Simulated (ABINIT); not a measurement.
# Quasiparticle gap of AlCl3 (C2/m) in ABINIT, part 2 of 3

Aim: the G0W0 gap of AlCl3 (C2/m) on PBEsol, step by step.

ABINIT 10.8.3; PBEsol and many-body steps on it, plane waves. Known limits of the many-body steps: not at the basis limit; coarse k mesh.

So far. Step 2 (Ground state): The gap is indirect, with the least direct gap 0.08 eV higher.

## 3. Bands along the symmetry lines

Level of this step: DFT, PBEsol, plane waves, norm-conserving pseudopotentials (ABINIT).

The cheap functional maps the bands first; the places of the edges decide which points the dearer methods must see.

run.abi

```
acell 3*1.0 Angstrom
rprim 
  2.957000000000 -5.117000000000 0.000000000000
  2.957000000000 5.117000000000 0.000000000000
  -1.925331082300 0.000000000000 5.838750227900
ntypat 2
znucl 13 17
natom 8
typat 1 1 2 2 2 2 2 2
xred 
  0.833800000000 0.166200000000 0.000000000000
  0.166200000000 0.833800000000 0.000000000000
  0.069510000000 0.426890000000 0.775200000000
  0.573110000000 0.930490000000 0.224800000000
  0.930490000000 0.573110000000 0.224800000000
  0.426890000000 0.069510000000 0.775200000000
  0.214700000000 0.214700000000 0.226300000000
  0.785300000000 0.785300000000 0.773700000000
pp_dirpath "pseudos"
pseudos "Al.upf, Cl.upf"
ecut 25
iscf -2
irdden 1
kptopt 0
nkpt 26
kpt 
  0.00000000 0.00000000 0.00000000
  -0.12500000 0.12500000 0.00000000
  -0.25000000 0.25000000 0.00000000
  -0.37500000 0.37500000 0.00000000
  -0.50000000 0.50000000 0.00000000
  -0.50000000 0.50000000 0.12500000
  -0.50000000 0.50000000 0.25000000
  -0.50000000 0.50000000 0.37500000
  -0.50000000 0.50000000 0.50000000
  -0.37500000 0.37500000 0.50000000
  -0.25000000 0.25000000 0.50000000
  -0.12500000 0.12500000 0.50000000
  0.00000000 0.00000000 0.50000000
  0.00000000 0.00000000 0.37500000
  0.00000000 0.00000000 0.25000000
  0.00000000 0.00000000 0.12500000
  0.00000000 0.00000000 0.00000000
  -0.50000000 0.00000000 0.50000000
  -0.37500000 0.00000000 0.37500000
  -0.25000000 0.00000000 0.25000000
  -0.12500000 0.00000000 0.12500000
  0.00000000 0.00000000 0.00000000
  -0.12500000 0.00000000 0.00000000
  -0.25000000 0.00000000 0.00000000
  -0.37500000 0.00000000 0.00000000
  -0.50000000 0.00000000 0.00000000
istwfk *1
nband 31
nbdbuf 2
tolwfr 1e-08
nstep 40
prtwf 0
prtvol 0
indata_prefix "in"
outdata_prefix "out"
tmpdata_prefix "tmp"
```

Command:

```console
$ OMP_NUM_THREADS=1 mpirun -n 8 abinit run.abi > log
```

Numbers of over 12 decimals in the logs are rounded to 6 here.

What it wrote:

```text
.Version 10.8.3 of ABINIT. v10.8.2 released Aug 2026.

 Symmetries : space group C2/m (# 12); Bravais mC (1-face-center monocl.)
[... echo of the input left out ...]
== DATASET  1 ==================================================================
-   mpi_nproc: 8, omp_nthreads: 1 (-1 if OMP is not activated)

--- !DatasetInfo
iteration_state: {dtset: 1, }
dimensions: {natom: 8, nkpt: 26, mband: 31, nsppol: 1, nspinor: 1, nspden: 1, mpw: 7153, }
cutoff_energies: {ecut:  25.0, pawecutdg:  -1.0, }
electrons: {nelect:   4.80000000E+01, charge:   0.00000000E+00, occopt:   1.00000000E+00, tsmear:   1.00000000E-02, }

 Real(R)+Recip(G) space primitive vectors, cartesian coordinates (Bohr,Bohr^-1):
 R(1)=  5.5879202 -9.6697286  0.0000000  G(1)=  0.0894787 -0.0517078  0.0295057
 R(2)=  5.5879202  9.6697286  0.0000000  G(2)=  0.0894787  0.0517078  0.0295057
 R(3)= -3.6383484  0.0000000 11.0336388  G(3)=  0.0000000  0.0000000  0.0906319
 Unit cell volume ucvol=  1.1923760E+03 bohr^3
 Angles (23,13,12)=  9.90147741E+01  9.90147741E+01  1.19954684E+02 degrees

 getcut: wavevector=  0.0000  0.0000  0.0000  ngfft=  54  54  54
         ecut(hartree)=     25.000   => boxcut(ratio)=   2.06506

--- Pseudopotential description ------------------------------------------------
- Al Generated using ONCVPSP code by D. R. Hamann
- 13.00000   3.00000  180301                  znucl, zion, pspdat
12 -116133 2 -1 1876                          pspcod,pspxc,lmax,lloc,mmax
     nproj     2     2     2
  pspatm : epsatm=    0.68509285
         --- l  ekb(1:nproj) -->
             0    5.834965    0.726662
             1    6.225605    0.924840
             2   -2.432733   -0.548689
 pspatm: atomic psp has been read  and splines computed

- Cl Generated using ONCVPSP code by D. R. Hamann
- 17.00000   7.00000  180301                  znucl, zion, pspdat
12 -116133 2 -1 1028                          pspcod,pspxc,lmax,lloc,mmax
     nproj     2     2     2
  pspatm : epsatm=    8.95520293
         --- l  ekb(1:nproj) -->
[...]
pspatm: atomic psp has been read  and splines computed

--------------------------------------------------------------------------------

================================================================================
 prteigrs : about to open file out_EIG
 Non-SCF case, kpt    1 (  0.00000  0.00000  0.00000), residuals and eigenvalues=
  7.79E-09  9.78E-09  9.37E-09  9.83E-09  4.36E-09  7.07E-09  8.71E-09  6.91E-09
  3.17E-09  5.35E-09  7.60E-09  4.86E-09  8.59E-09  5.27E-09  3.79E-09  4.07E-09
  6.02E-09  9.94E-09  4.50E-09  5.20E-09  5.16E-09  6.61E-09  7.74E-09  5.04E-09
  9.73E-09  6.17E-09  5.86E-09  4.71E-09  8.03E-09  1.14E-06  1.14E-04
 -5.1424E-01 -4.6789E-01 -4.6226E-01 -4.6174E-01 -4.5033E-01 -4.4981E-01
 -1.7560E-01 -1.3906E-01 -1.0622E-01 -1.0195E-01 -9.6392E-02 -8.4453E-02
 -7.9518E-02 -4.0783E-02 -2.2523E-02 -1.8291E-02 -1.4348E-02 -4.1972E-03
[...]
2.3942E-01  2.5679E-01  3.2147E-01  3.2265E-01  3.3791E-01  3.3925E-01
  3.4605E-01

--- !ResultsGS
iteration_state: {dtset: 1, }
comment   : Summary of ground state results
lattice_vectors:
- [  5.5879202,  -9.6697286,   0.0000000, ]
- [  5.5879202,   9.6697286,   0.0000000, ]
- [ -3.6383484,   0.0000000,  11.0336388, ]
lattice_lengths: [  11.16819,   11.16819,   11.61804, ]
lattice_angles: [ 99.015,  99.015, 119.955, ] # degrees, (23, 13, 12)
lattice_volume:   1.1923760E+03
convergence: {deltae:  0.000E+00, res2:  0.000E+00, residm:  9.988E-09, diffor:  0.000E+00, }
etotal    :  -1.03243324E+02
entropy   :   0.00000000E+00
fermie    :   3.29536247E-02
cartesian_stress_tensor: null
pressure_GPa: null
xred      :
- [  8.3380E-01,   1.6620E-01,   0.0000E+00, Al]
- [  1.6620E-01,   8.3380E-01,   0.0000E+00, Al]
- [  6.9510E-02,   4.2689E-01,   7.7520E-01, Cl]
- [  5.7311E-01,   9.3049E-01,   2.2480E-01, Cl]
- [  9.3049E-01,   5.7311E-01,   2.2480E-01, Cl]
- [  4.2689E-01,   6.9510E-02,   7.7520E-01, Cl]
- [  2.1470E-01,   2.1470E-01,   2.2630E-01, Cl]
- [  7.8530E-01,   7.8530E-01,   7.7370E-01, Cl]
cartesian_forces: null
force_length_stats: {min: null, max: null, mean: null, }

 Integrated electronic density in atomic spheres:
 ------------------------------------------------
 Atom  Sphere_radius  Integrated_density
[...]
================================================================================

 ----iterations are completed or convergence reached----

 Mean square residual over all n,k,spin=   66.588E-10; max=  99.878E-10
 reduced coordinates (array xred) for    8 atoms
[...]
0.214700000000      0.214700000000      0.226300000000
       0.785300000000      0.785300000000      0.773700000000

 cartesian coordinates (angstrom) at end:
    1      2.957000    -3.416109     0.000000
    2      2.957000     3.416109     0.000000
    3     -0.024662     1.828713     4.526199
[...]
7      0.834033     0.000000     1.321309
    8      3.154636     0.000000     4.517441
 length scales=  1.889726125908  1.889726125908  1.889726125908 bohr
              =  1.000000000000  1.000000000000  1.000000000000 angstroms
 prteigrs : about to open file out_EIG
 Eigenvalues (hartree) for nkpt=  26  k points:
 kpt#   1, nband= 31, wtk=  1.00000, kpt=  0.0000  0.0000  0.0000 (reduced coord)
[...]
kpt#   2, nband= 31, wtk=  1.00000, kpt= -0.1250  0.1250  0.0000 (reduced coord)
[...]
kpt#   3, nband= 31, wtk=  1.00000, kpt= -0.2500  0.2500  0.0000 (reduced coord)
[...]
kpt#  25, nband= 31, wtk=  1.00000, kpt= -0.3750  0.0000  0.0000 (reduced coord)
[...]
0.24187    0.25509    0.31812    0.32521    0.33398    0.34474    0.34776
 kpt#  26, nband= 31, wtk=  1.00000, kpt= -0.5000  0.0000  0.0000 (reduced coord)
[...]
-0.11159   -0.08969   -0.08170   -0.07847   -0.07095   -0.04072   -0.03047   -0.02574
  -0.01771   -0.01546    0.00078    0.00349    0.00550    0.00691    0.01917    0.02740
   0.23942    0.25679    0.32147    0.32265    0.33791    0.33925    0.34605

== END DATASET(S) ==============================================================
================================================================================

 -outvars: echo values of variables after computation  --------
            nband          31
             nkpt          26
          spgroup          12
 [... the other variables as echoed above ...]

 Calculation completed.
```

Wall time 37 s (8 MPI ranks of Arm Neoverse V2, shared host); peak memory 0.65 GiB; 4.3 min of CPU time.

This step gave:

* gap: 5.152 eV
* k of the valence top: -0.5, 0.5, 0
* k of the conduction bottom: -0.5, 0, 0.5
* least direct gap: 5.229 eV

The gap is 5.152 eV, as in the run before at this level.

Electronic bands along the path, in eV, zero at the top of the highest filled band:

```csv
point,band 21,band 22,band 23,band 24,band 25,band 26,band 27,band 28
Γ,-0.34,-0.23,-0.22,-0.19,5.37,5.49,6.98,7.93
halfway,-0.55,-0.41,-0.29,-0.12,5.47,5.88,7.57,7.62
Y,-0.67,-0.49,-0.36,0.00,5.23,6.10,7.29,7.53
halfway,-0.70,-0.66,-0.42,-0.16,5.40,6.07,7.65,7.76
M,-0.69,-0.63,-0.47,-0.30,5.54,6.04,7.64,7.85
halfway,-0.81,-0.51,-0.36,-0.31,5.63,6.15,7.54,7.84
A,-0.36,-0.31,-0.28,-0.28,5.51,6.16,7.07,7.88
halfway,-0.37,-0.36,-0.25,-0.24,5.48,5.79,7.01,8.08
Γ,-0.34,-0.23,-0.22,-0.19,5.37,5.49,6.98,7.93
jump to L2,-0.73,-0.42,-0.36,-0.19,5.15,6.04,7.27,7.54
halfway,-0.79,-0.37,-0.31,-0.20,5.41,5.91,7.51,7.75
Γ,-0.34,-0.23,-0.22,-0.19,5.37,5.49,6.98,7.93
halfway,-0.66,-0.44,-0.32,-0.17,5.69,5.88,7.57,7.76
V2,-0.75,-0.71,-0.38,-0.15,5.62,6.09,7.85,7.88
```

## 4. Empty states on the mesh, 2×2×2 mesh, 261 bands

The sums over transitions need many empty states on a uniform mesh; this step solves for them.

run.abi

```
acell 3*1.0 Angstrom
rprim 
  2.957000000000 -5.117000000000 0.000000000000
  2.957000000000 5.117000000000 0.000000000000
  -1.925331082300 0.000000000000 5.838750227900
ntypat 2
znucl 13 17
natom 8
typat 1 1 2 2 2 2 2 2
xred 
  0.833800000000 0.166200000000 0.000000000000
  0.166200000000 0.833800000000 0.000000000000
  0.069510000000 0.426890000000 0.775200000000
  0.573110000000 0.930490000000 0.224800000000
  0.930490000000 0.573110000000 0.224800000000
  0.426890000000 0.069510000000 0.775200000000
  0.214700000000 0.214700000000 0.226300000000
  0.785300000000 0.785300000000 0.773700000000
pp_dirpath "pseudos"
pseudos "Al.upf, Cl.upf"
ecut 25
ngkpt 2 2 2
nshiftk 1
shiftk 0 0 0
kptopt 1
chksymbreak 0
iscf -2
irdden 1
istwfk *1
nband 261
nbdbuf 22
tolwfr 1e-09
nstep 60
prtvol 0
indata_prefix "in"
outdata_prefix "out"
tmpdata_prefix "tmp"
```

Command:

```console
$ OMP_NUM_THREADS=1 mpirun -n 6 abinit run.abi > log
```

What it wrote:

```text
.Version 10.8.3 of ABINIT. v10.8.2 released Aug 2026.

 Symmetries : space group C2/m (# 12); Bravais mC (1-face-center monocl.)
[... echo of the input left out ...]
== DATASET  1 ==================================================================
-   mpi_nproc: 6, omp_nthreads: 1 (-1 if OMP is not activated)

--- !DatasetInfo
iteration_state: {dtset: 1, }
dimensions: {natom: 8, nkpt: 6, mband: 261, nsppol: 1, nspinor: 1, nspden: 1, mpw: 7136, }
cutoff_energies: {ecut:  25.0, pawecutdg:  -1.0, }
electrons: {nelect:   4.80000000E+01, charge:   0.00000000E+00, occopt:   1.00000000E+00, tsmear:   1.00000000E-02, }

 Real(R)+Recip(G) space primitive vectors, cartesian coordinates (Bohr,Bohr^-1):
 R(1)=  5.5879202 -9.6697286  0.0000000  G(1)=  0.0894787 -0.0517078  0.0295057
 R(2)=  5.5879202  9.6697286  0.0000000  G(2)=  0.0894787  0.0517078  0.0295057
 R(3)= -3.6383484  0.0000000 11.0336388  G(3)=  0.0000000  0.0000000  0.0906319
 Unit cell volume ucvol=  1.1923760E+03 bohr^3
 Angles (23,13,12)=  9.90147741E+01  9.90147741E+01  1.19954684E+02 degrees

 getcut: wavevector=  0.0000  0.0000  0.0000  ngfft=  54  54  54
         ecut(hartree)=     25.000   => boxcut(ratio)=   2.06506

--- Pseudopotential description ------------------------------------------------
- Al Generated using ONCVPSP code by D. R. Hamann
- 13.00000   3.00000  180301                  znucl, zion, pspdat
12 -116133 2 -1 1876                          pspcod,pspxc,lmax,lloc,mmax
     nproj     2     2     2
  pspatm : epsatm=    0.68509285
         --- l  ekb(1:nproj) -->
             0    5.834965    0.726662
             1    6.225605    0.924840
             2   -2.432733   -0.548689
 pspatm: atomic psp has been read  and splines computed

- Cl Generated using ONCVPSP code by D. R. Hamann
- 17.00000   7.00000  180301                  znucl, zion, pspdat
12 -116133 2 -1 1028                          pspcod,pspxc,lmax,lloc,mmax
     nproj     2     2     2
  pspatm : epsatm=    8.95520293
         --- l  ekb(1:nproj) -->
[...]
pspatm: atomic psp has been read  and splines computed

--------------------------------------------------------------------------------

================================================================================
 prteigrs : about to open file out_EIG
 Non-SCF case, kpt    1 (  0.00000  0.00000  0.00000), residuals and eigenvalues=
  1.76E-10  2.06E-10  1.60E-10  1.55E-10  1.64E-10  1.39E-10  1.61E-10  1.18E-10
  1.31E-10  1.50E-10  1.37E-10  3.35E-10  2.02E-10  1.43E-10  3.36E-10  2.13E-10
  1.72E-10  1.84E-10  1.88E-10  3.40E-10  2.27E-10  2.48E-10  1.79E-10  2.73E-10
[...]
4.00E-06  1.40E-05  7.69E-06  8.65E-05  3.29E-04
 -5.1424E-01 -4.6789E-01 -4.6226E-01 -4.6174E-01 -4.5033E-01 -4.4981E-01
 -1.7560E-01 -1.3906E-01 -1.0622E-01 -1.0195E-01 -9.6392E-02 -8.4453E-02
 -7.9518E-02 -4.0783E-02 -2.2523E-02 -1.8291E-02 -1.4348E-02 -4.1972E-03
[...]
2.3388E+00  2.3397E+00  2.3403E+00  2.3446E+00  2.3551E+00  2.3649E+00
  2.3710E+00  2.3737E+00  2.3773E+00  2.3817E+00  2.3937E+00  2.4029E+00
[...]
prteigrs : prtvol=0 or 1, do not print more k-points.

--- !ResultsGS
iteration_state: {dtset: 1, }
comment   : Summary of ground state results
lattice_vectors:
- [  5.5879202,  -9.6697286,   0.0000000, ]
- [  5.5879202,   9.6697286,   0.0000000, ]
- [ -3.6383484,   0.0000000,  11.0336388, ]
lattice_lengths: [  11.16819,   11.16819,   11.61804, ]
lattice_angles: [ 99.015,  99.015, 119.955, ] # degrees, (23, 13, 12)
lattice_volume:   1.1923760E+03
convergence: {deltae:  0.000E+00, res2:  0.000E+00, residm:  9.927E-10, diffor:  0.000E+00, }
etotal    :  -1.03243324E+02
entropy   :   0.00000000E+00
fermie    :   3.29536247E-02
cartesian_stress_tensor: null
pressure_GPa: null
xred      :
- [  8.3380E-01,   1.6620E-01,   0.0000E+00, Al]
- [  1.6620E-01,   8.3380E-01,   0.0000E+00, Al]
- [  6.9510E-02,   4.2689E-01,   7.7520E-01, Cl]
- [  5.7311E-01,   9.3049E-01,   2.2480E-01, Cl]
- [  9.3049E-01,   5.7311E-01,   2.2480E-01, Cl]
- [  4.2689E-01,   6.9510E-02,   7.7520E-01, Cl]
- [  2.1470E-01,   2.1470E-01,   2.2630E-01, Cl]
- [  7.8530E-01,   7.8530E-01,   7.7370E-01, Cl]
cartesian_forces: null
force_length_stats: {min: null, max: null, mean: null, }

 Integrated electronic density in atomic spheres:
 ------------------------------------------------
 Atom  Sphere_radius  Integrated_density
[...]
================================================================================

 ----iterations are completed or convergence reached----

 Mean square residual over all n,k,spin=   47.658E-11; max=  99.271E-11
 reduced coordinates (array xred) for    8 atoms
[...]
0.214700000000      0.214700000000      0.226300000000
       0.785300000000      0.785300000000      0.773700000000

 cartesian coordinates (angstrom) at end:
    1      2.957000    -3.416109     0.000000
    2      2.957000     3.416109     0.000000
    3     -0.024662     1.828713     4.526199
[...]
7      0.834033     0.000000     1.321309
    8      3.154636     0.000000     4.517441
 length scales=  1.889726125908  1.889726125908  1.889726125908 bohr
              =  1.000000000000  1.000000000000  1.000000000000 angstroms
 prteigrs : about to open file out_EIG
 Eigenvalues (hartree) for nkpt=   6  k points:
 kpt#   1, nband=261, wtk=  0.12500, kpt=  0.0000  0.0000  0.0000 (reduced coord)
[...]
2.30596    2.31054    2.32646    2.33024    2.33360    2.33438    2.33878    2.33971
   2.34032    2.34456    2.35511    2.36489    2.37096    2.37373    2.37731    2.38171
   2.39374    2.40289    2.40777    2.42639    2.45395
 prteigrs : prtvol=0 or 1, do not print more k-points.

== END DATASET(S) ==============================================================
================================================================================

 -outvars: echo values of variables after computation  --------
            nband         261
             nkpt           6
          spgroup          12
 [... the other variables as echoed above ...]

 Calculation completed.
```

Wall time 2.4 min (6 MPI ranks); peak memory 0.76 GiB.

Numbers from this step:

```yaml
gap: 5.152 eV
k_of_the_valence_top: 0.5, 0.5, 0
k_of_the_conduction_bottom: 0.5, 0, 0.5
least_direct_gap: 5.229 eV
k_points_computed: 6
lowest_point_of_the_top_converged_band_above_the_valence_top: 60.4713 eV
```

On this mesh the gap is 5.152 eV.

## 5. Screening, 2×2×2 mesh, 239 bands, screening to 130.6 eV

The RPA dielectric matrix is built and inverted for each q.

This step: RPA screening on PBEsol, plane waves, norm-conserving pseudopotentials.

Edit run.abi of step 4 so:

```diff
@@ -26,10 +26,11 @@
 chksymbreak 0
-iscf -2
-irdden 1
 istwfk *1
-nband 261
-nbdbuf 22
-tolwfr 1e-09
-nstep 60
-prtvol 0
+occopt 1
+irdwfk 1
+optdriver 3
+nband 239
+ecuteps 4.8
+inclvkb 2
+awtr 1
+symchi 1
 indata_prefix "in"
```

Command:

```console
$ OMP_NUM_THREADS=1 mpirun -n 8 abinit run.abi > log
```

What it wrote:

```text
.Version 10.8.3 of ABINIT. v10.8.2 released Aug 2026.

 Symmetries : space group C2/m (# 12); Bravais mC (1-face-center monocl.)
[... echo of the input left out ...]
== DATASET  1 ==================================================================
-   mpi_nproc: 8, omp_nthreads: 1 (-1 if OMP is not activated)

--- !DatasetInfo
iteration_state: {dtset: 1, }
dimensions: {natom: 8, nkpt: 6, mband: 239, nsppol: 1, nspinor: 1, nspden: 1, mpw: 7136, }
cutoff_energies: {ecut:  25.0, pawecutdg:  -1.0, }
electrons: {nelect:   4.80000000E+01, charge:   0.00000000E+00, occopt:   1.00000000E+00, tsmear:   1.00000000E-02, }

 SCREENING: Calculation of the susceptibility and dielectric matrices

 Based on a program developped by R.W. Godby, V. Olevano, G. Onida, and L. Reining.
 Incorporated in ABINIT by V. Olevano, G.-M. Rignanese, and M. Torrent.
.Using double precision arithmetic ; gwpc =  8

[... cell and pseudopotentials left out ...]
--------------------------------------------------------------------------------

 ==== K-mesh for the wavefunctions ====
 Number of points in the irreducible wedge :     6
[... list of points left out ...]
 Together with  4 symmetry operations and time-reversal symmetry
 yields     8 points in the full Brillouin Zone.

 ==== Q-mesh for the screening function ====
 Number of points in the irreducible wedge :     6
[... list of points left out ...]
 Together with  4 symmetry operations and time-reversal symmetry
 yields     8 points in the full Brillouin Zone.

 setmesh: FFT mesh size selected  =    32x   32x   36
          total number of points  =        36864

 vcoul_init : cutoff-mode = AUXILIARY_FUNCTION
 q-points for optical limit:   1
     1)      0.000010    0.000020    0.000030

- screening: taking advantage of time-reversal symmetry
- Maximum band index for partially occupied states nbvw = 24
- Remaining bands to be divided among processors   nbcw = 215
- Number of bands treated by each node ~26

 Number of electrons calculated from density =   48.0000; Expected =   48.0000
 average of density, n =  0.040256
 r_s =    1.8101
 omega_plasma =   19.3539 [eV]

 calculating chi0 at frequencies [eV] :
  1    0.000000E+00    0.000000E+00
  2    0.000000E+00    1.935395E+01

--------------------------------------------------------------------------------
  q-point number  1        q = ( 0.000000, 0.000000, 0.000000) [r.l.u.]
--------------------------------------------------------------------------------
[... chi0 elements left out ...]
 For q-point:  0.000010 0.000020 0.000030
  dielectric constant =   2.9120
  dielectric constant without local fields =   3.6664

  Average fulfillment of the sum rule on Im[epsilon] for q-point    1 :     72.41  [%]
[... wings left out ...]
  q-point number  2        q = ( 0.500000, 0.000000, 0.000000) [r.l.u.]
--------------------------------------------------------------------------------
[... chi0 elements left out ...]
  Average fulfillment of the sum rule on Im[epsilon] for q-point    2 :     75.42  [%]

 [... 4 further q-points ...]
```

Run time: 94 s. Hardware: 8 MPI ranks; peak memory 2.7 GiB.

This step gave:

- ε∞ with local fields, on this mesh, along the program's q direction: 2.912
- the same without local fields: 3.666
- plasma frequency: 19.35 eV
- plane waves in the screening matrix: 607

Local fields lower ε∞ by 21 %. On a Γ-centred mesh this coarse the value itself is usually too large, while a short band sum pulls it down.

(Part 2 of 3 ends here.)

[Paths, hosts, dates, memory and timing lines, banners, echoed tables and standing remarks are left out of the program output.]

[Logs are printed without paths, hosts, clocks, repeated set-up lines and the standing remarks that a program may print on its own settings, such as how far it seeks lower states.]

[Runs of the session that timed out or met a known fault of the program may be left out.]

[Hosts, paths, dates, database ids (printed as entryN), source tags and the programs' standing remarks are cut or masked in the printed files.]

[G0W0 gaps are taken among the corrected bands and points alone; a level outside them can change the order at an edge.]

[Where the unnamed code stands beside ABINIT at settings called matched, ABINIT's density can come from a denser mesh and the files from another edition; pairs whose starting gaps differed by over 0.03 eV were left out, so agreement reads better than it is.]
